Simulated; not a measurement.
Entries from a set of simulations; values are calculated unless marked as measured.

PbO2 (P4_2/mnm): relaxation for a chemical potential. Symmetry: P4_2/mnm, No. 136, tetragonal system. Conventional cell: a = 4.997 Å, b = 4.997 Å, c = 3.413 Å, α = 90.00°, β = 90.00°, γ = 90.00°. Nearest to Pb lie 6 O at 2.17 to 2.18 Å. O has 3 Pb at 2.17 to 2.18 Å nearest. Farther neighbours and most contacts between anions are not listed. The calculation used plane-wave PAW DFT, PBEsol; relaxation of a reference phase for chemical potentials; PAW set soft_1, with cutoff 420 eV, 8×8×11 k-mesh, smearing width 0.05 eV, PAW set soft 1. The formation energy from Pb (fcc) and O (O2 molecule) is -0.870 eV/atom, the volume per atom, start and end is 14.18 and 14.21 Å³ and the cell vectors at the end, lengths are 4.997, 4.997, 3.413 Å. It took 1 run, 11 s in all on 4 threads of Arm Neoverse V2, shared host (the runs of this entry). The cell grew by 0.2 % in volume. The energy per atom is on the program's own zero and has a meaning only in differences between runs alike.

[Hosts, paths, dates, database ids (printed as entryN), source tags and the programs' standing remarks are cut or masked in the printed files.]
